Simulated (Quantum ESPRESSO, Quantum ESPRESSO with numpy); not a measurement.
# InP: band edges against volume, part 3 of 3

How do the gap and the masses of InP follow its volume? The cell was relaxed beforehand at this level; its volume lies 5.1 % over that of the starting entry.

Quantum ESPRESSO 7.5; DFT PBE, scalar-relativistic, plane waves, PseudoDojo norm-conserving pseudopotentials, table sr-pbe-0.4.1-standard.

So far, gap (eV): step 4 (band edges, V/V0 = 1) 0.434; step 10 (cell volume -4.0 %) 0.658; step 12 (cell volume +4.0 %) 0.219; step 14 (cell volume -6.0 %) 0.774; step 16 (cell volume +6.0 %) 0.115.

The database entry behind the starting cell differs from later determinations by our own check (0.1 to 0.3 % short, probably kX units), so it need not match the best structure at ambient conditions.

## (18) Band edges, V/V0 = 0.91

Input file bands.in:

```
&control
  verbosity = 'high'
   calculation = 'bands'
   prefix = 'x'
   outdir = './tmp'
   pseudo_dir = './pseudo'
/
&system
  nbnd = 17
   ibrav = 0
   nat = 2
   ntyp = 2
   ecutwfc = 70.0
   occupations = 'smearing'
   smearing = 'gaussian'
   degauss = 0.001
/
&electrons
  diago_full_acc = .true.
  diago_thr_init = 1.0d-9
   conv_thr = 1.0d-10
   mixing_beta = 0.7
   electron_maxstep = 100
/
ATOMIC_SPECIES
 In    114.8180  In.upf
 P      30.9738  P.upf
CELL_PARAMETERS angstrom
     0.000000000    2.887682683    2.887682683
     2.887682683    0.000000000    2.887682683
     2.887682683    2.887682683    0.000000000
ATOMIC_POSITIONS crystal
 In     0.000000000   0.000000000   0.000000000
 P      0.750000000   0.750000000   0.750000000
K_POINTS crystal
 106
   0.000000000  0.000000000  0.000000000 1
   0.000000000  0.003676712  0.003676712 1
   0.003676712  0.000000000  0.003676712 1
   0.003676712  0.003676712  0.000000000 1
   0.002599828  0.002599828  0.005199656 1
  -0.002599828  0.002599828  0.000000000 1
   0.002599828  0.005199656  0.002599828 1
  -0.002599828  0.000000000  0.002599828 1
      [... 98 more points cut here ...]
```

Command:

```bash
$ OMP_NUM_THREADS=1 mpirun -n 4 pw.x -nk 4 -in bands.in > bands.out
```

Log:

```text
[banner, memory and clock lines left out]
Program PWSCF v.7.5

     Atomic positions and unit cell read from directory:
     ./tmp/x.save/

     Message from routine setup:
     using ibrav=0 with symmetry is DISCOURAGED, use correct ibrav instead

     G-vector sticks info

     bravais-lattice index     =            0
     lattice parameter (alat)  =       7.7173  a.u.
     unit-cell volume          =     324.9937 (a.u.)^3
     number of atoms/cell      =            2
     number of atomic types    =            2
     number of electrons       =        18.00
[...]
k = 0.0052 0.0000-0.0000 (  3215 PWs)   bands (ev):

    -6.6211  -6.6211  -6.6211  -6.4492  -6.4492  -4.1008   7.7263   7.7291
[...]
19.0677

          k = 0.0000 0.0052-0.0000 (  3215 PWs)   bands (ev):

[...]
19.0677

          k =-0.0000 0.0000 0.0052 (  3215 PWs)   bands (ev):

[...]
19.0677

     [... levels at further points cut ...]
          k = 0.0113-0.0113-0.0113 (  3191 PWs)   bands (ev):

    -6.6215  -6.6209  -6.6209  -6.4492  -6.4492  -4.0979   7.6750   7.7261
     7.7261   8.7260  11.8143  11.8193  11.8193  16.5430  17.1893  17.1893
    19.0498

     XML data file, pseudopotentials, collected wavefunctions
```

Wall time 24 s (4 MPI ranks of Arm Neoverse V2, shared host); peak memory 0.18 GiB; 95 s of CPU time.

Principal masses from central differences at 0.008 and 0.03 1/Å; none where several bands meet, where no mass tensor could be fitted or where the gap at the point is too small for a parabola; 0.04 and 0.08 1/Å away from Γ, extrapolated to zero step, since the plane-wave count jumps with k. Band extrema:

```csv
band,point,k1,k2,k3,valleys in the zone,degeneracy,E - E_VBM (eV),direct gap there (eV),m1 (m_e),m2 (m_e),m3 (m_e),DOS mass of one valley (m_e),conductivity mass (m_e),non-parabolicity (1/eV)
conduction,Γ,0,0,0,1,1,0.9512,0.9512,0.072,0.072,0.072,0.072,0.072,1.2
valence,Γ,0,0,0,1,3,0,0.9512,-,-,-,-,-,-
```

The gap is 0.951 eV, +518 meV against the first member of the series.

## (19) Cell, V/V0 = 0.88

The cell differs from the one that the last finished run ended in (a 4.084 → 4.038 Å, b 4.084 → 4.038 Å, c 4.084 → 4.038 Å).

Input file scf.in:

```
&control
   calculation = 'scf'
   prefix = 'x'
   outdir = './tmp'
   pseudo_dir = './pseudo'
   tprnfor = .true.
   tstress = .true.
/
&system
   ibrav = 0
   nat = 2
   ntyp = 2
   ecutwfc = 70.0
   occupations = 'smearing'
   smearing = 'gaussian'
   degauss = 0.001
/
&electrons
   conv_thr = 1.0d-10
   mixing_beta = 0.7
   electron_maxstep = 100
/
ATOMIC_SPECIES
 In    114.8180  In.upf
 P      30.9738  P.upf
CELL_PARAMETERS angstrom
     0.000000000    2.855594664    2.855594664
     2.855594664    0.000000000    2.855594664
     2.855594664    2.855594664    0.000000000
ATOMIC_POSITIONS crystal
 In     0.000000000   0.000000000   0.000000000
 P      0.750000000   0.750000000   0.750000000
K_POINTS automatic
 6 6 6 0 0 0
```

Command:

```bash
$ OMP_NUM_THREADS=1 mpirun -n 4 pw.x -nk 4 -in scf.in > scf.out
```

Log:

```text
[banner, memory and clock lines left out]
Program PWSCF v.7.5

     Message from routine setup:
     using ibrav=0 with symmetry is DISCOURAGED, use correct ibrav instead

     G-vector sticks info

     bravais-lattice index     =            0
     lattice parameter (alat)  =       7.6315  a.u.
     unit-cell volume          =     314.2797 (a.u.)^3
     number of atoms/cell      =            2
     number of atomic types    =            2
[...]
Total force =     0.000000     Total SCF correction =     0.000000

     Computing stress (Cartesian axis) and pressure

          total   stress  (Ry/bohr**3)                   (kbar)     P=      103.14
   0.00070110   0.00000000   0.00000000          103.14        0.00        0.00
   0.00000000   0.00070110  -0.00000000            0.00      103.14       -0.00
   0.00000000  -0.00000000   0.00070110            0.00       -0.00      103.14

     XML data file, charge density, pseudopotentials, collected wavefunctions
[key lines of the parts left out:]
!    total energy              =    -146.77522350 Ry
the Fermi energy is     9.0305 ev
convergence has been achieved in   8 iterations
```

The job ended after 3.9 s (4 MPI ranks; peak memory 0.18 GiB).

The pressure is 10.31 GPa.

The run ends at a pressure of 10.31 GPa.

## (20) Band edges, V/V0 = 0.88

Input file bands.in:

```
&control
  verbosity = 'high'
   calculation = 'bands'
   prefix = 'x'
   outdir = './tmp'
   pseudo_dir = './pseudo'
/
&system
  nbnd = 17
   ibrav = 0
   nat = 2
   ntyp = 2
   ecutwfc = 70.0
   occupations = 'smearing'
   smearing = 'gaussian'
   degauss = 0.001
/
&electrons
  diago_full_acc = .true.
  diago_thr_init = 1.0d-9
   conv_thr = 1.0d-10
   mixing_beta = 0.7
   electron_maxstep = 100
/
ATOMIC_SPECIES
 In    114.8180  In.upf
 P      30.9738  P.upf
CELL_PARAMETERS angstrom
     0.000000000    2.855594664    2.855594664
     2.855594664    0.000000000    2.855594664
     2.855594664    2.855594664    0.000000000
ATOMIC_POSITIONS crystal
 In     0.000000000   0.000000000   0.000000000
 P      0.750000000   0.750000000   0.750000000
K_POINTS crystal
 106
   0.000000000  0.000000000  0.000000000 1
   0.000000000  0.003635856  0.003635856 1
   0.003635856  0.000000000  0.003635856 1
   0.003635856  0.003635856  0.000000000 1
   0.002570938  0.002570938  0.005141877 1
  -0.002570938  0.002570938  0.000000000 1
   0.002570938  0.005141877  0.002570938 1
  -0.002570938  0.000000000  0.002570938 1
      [... 98 more points cut here ...]
```

Command:

```bash
$ OMP_NUM_THREADS=1 mpirun -n 4 pw.x -nk 4 -in bands.in > bands.out
```

Log:

```text
[banner, memory and clock lines left out]
Program PWSCF v.7.5

     Atomic positions and unit cell read from directory:
     ./tmp/x.save/

     Message from routine setup:
     using ibrav=0 with symmetry is DISCOURAGED, use correct ibrav instead

     G-vector sticks info

     bravais-lattice index     =            0
     lattice parameter (alat)  =       7.6315  a.u.
     unit-cell volume          =     314.2797 (a.u.)^3
     number of atoms/cell      =            2
     number of atomic types    =            2
     number of electrons       =        18.00
[...]
k = 0.0051-0.0000 0.0000 (  3119 PWs)   bands (ev):

    -6.2512  -6.2511  -6.2511  -6.0598  -6.0598  -3.8893   8.1887   8.1911
[...]
19.6030

          k =-0.0000 0.0051 0.0000 (  3119 PWs)   bands (ev):

[...]
19.6030

          k = 0.0000-0.0000 0.0051 (  3119 PWs)   bands (ev):

[...]
19.6030

     [... levels at further points cut ...]
          k = 0.0111-0.0111-0.0111 (  3119 PWs)   bands (ev):

    -6.2516  -6.2510  -6.2510  -6.0598  -6.0598  -3.8863   8.1424   8.1878
     8.1878   9.3637  12.2678  12.2724  12.2724  17.1687  17.6993  17.6993
    19.5852

     XML data file, pseudopotentials, collected wavefunctions
```

Elapsed: 23 s, on 4 MPI ranks; peak memory 0.18 GiB.

Principal masses from central differences at 0.008 and 0.03 1/Å; none where several bands meet, where no mass tensor could be fitted or where the gap at the point is too small for a parabola; 0.04 and 0.08 1/Å away from Γ, extrapolated to zero step, since the plane-wave count jumps with k. Band extrema:

```csv
band,point,k1,k2,k3,valleys in the zone,degeneracy,E - E_VBM (eV),direct gap there (eV),m1 (m_e),m2 (m_e),m3 (m_e),DOS mass of one valley (m_e),conductivity mass (m_e),non-parabolicity (1/eV)
conduction,Γ,0,0,0,1,1,1.133,1.133,0.0838,0.0838,0.0838,0.0838,0.0838,1
valence,Γ,0,0,0,1,3,0,1.133,-,-,-,-,-,-
```

The gap is 1.133 eV, +699 meV against the first member of the series.

## (21) The series

This step: DFT PBE, scalar-relativistic, plane waves, PseudoDojo norm-conserving pseudopotentials, table sr-pbe-0.4.1-standard (Quantum ESPRESSO with numpy post-processing).

Volume imposed; symmetry fixes shape and sites; hole masses are thermal values and scatter by a few per cent. Series, by row:

```csv
V/V0,strain of the first free axis,strain of the second free axis,pressure (GPa),volume (Å³/atom),gap (eV),VBM,CBM,electron conductivity mass (m_e),hole conductivity mass (m_e)
0.88,-,-,10.31,23.29,1.133,Γ,Γ,0.0838,0.497
0.91,-,-,7.05,24.08,0.9512,Γ,Γ,0.072,0.514
0.94,-,-,4.3,24.87,0.7737,Γ,Γ,0.06,0.531
0.96,-,-,2.71,25.4,0.6581,Γ,Γ,0.052,0.544
0.98,-,-,1.29,25.93,0.5446,Γ,Γ,0.0438,0.556
1,-,-,0.03,26.46,0.4336,Γ,Γ,0.0357,0.566
1.02,-,-,-1.1,26.99,0.3249,Γ,Γ,0.0275,0.579
1.04,-,-,-2.11,27.52,0.2186,Γ,Γ,0.0194,0.574
1.06,-,-,-3.01,28.05,0.1149,Γ,Γ,-,-
```

## (22) Summary of results

| Item | Value |
| --- | --- |
| V/V0 = 0.88 | gap 1.133 eV, electron conductivity mass 0.0838 mₑ, pressure 10.3 GPa |
| V/V0 = 0.91 | gap 0.951 eV, electron conductivity mass 0.072 mₑ, pressure 7.0 GPa |
| V/V0 = 0.94 | gap 0.774 eV, electron conductivity mass 0.06 mₑ, pressure 4.3 GPa |
| V/V0 = 0.96 | gap 0.658 eV, electron conductivity mass 0.052 mₑ, pressure 2.7 GPa |
| V/V0 = 0.98 | gap 0.545 eV, electron conductivity mass 0.0438 mₑ, pressure 1.3 GPa |
| V/V0 = 1 | gap 0.434 eV, electron conductivity mass 0.0357 mₑ, pressure 0.0 GPa |
| V/V0 = 1.02 | gap 0.325 eV, electron conductivity mass 0.0275 mₑ, pressure -1.1 GPa |
| V/V0 = 1.04 | gap 0.219 eV, electron conductivity mass 0.0194 mₑ, pressure -2.1 GPa |
| V/V0 = 1.06 | gap 0.115 eV, pressure -3.0 GPa |

In words: A parabola through the 5 volumes nearest rest with the conduction minimum at Γ gives dE_g/dlnV = -5.49 eV at V/V0 = 1, and the pressures give a bulk modulus of 60 GPa there, so the gap moves by 92 meV/GPa. The structure type is kept, and no dislocations or phase changes relieve the strain. Masses in the series are curvatures where the edge is a single band and thermal averages where it is degenerate or crowded, so they are not all alike in kind. Semilocal functionals usually give gaps that are too small, and light masses that are too light along with them. Spin–orbit coupling is left out, which can shift and split bands of the heavier elements.

[Launcher and loader lines and one remark on files are left out of these logs.]

[Logs are printed without paths, hosts, clocks, repeated set-up lines and the standing remarks that a program may print on its own settings, such as how far it seeks lower states.]

[Hosts, paths, dates, database ids (printed as entryN), source tags and the programs' standing remarks are cut or masked in the printed files.]
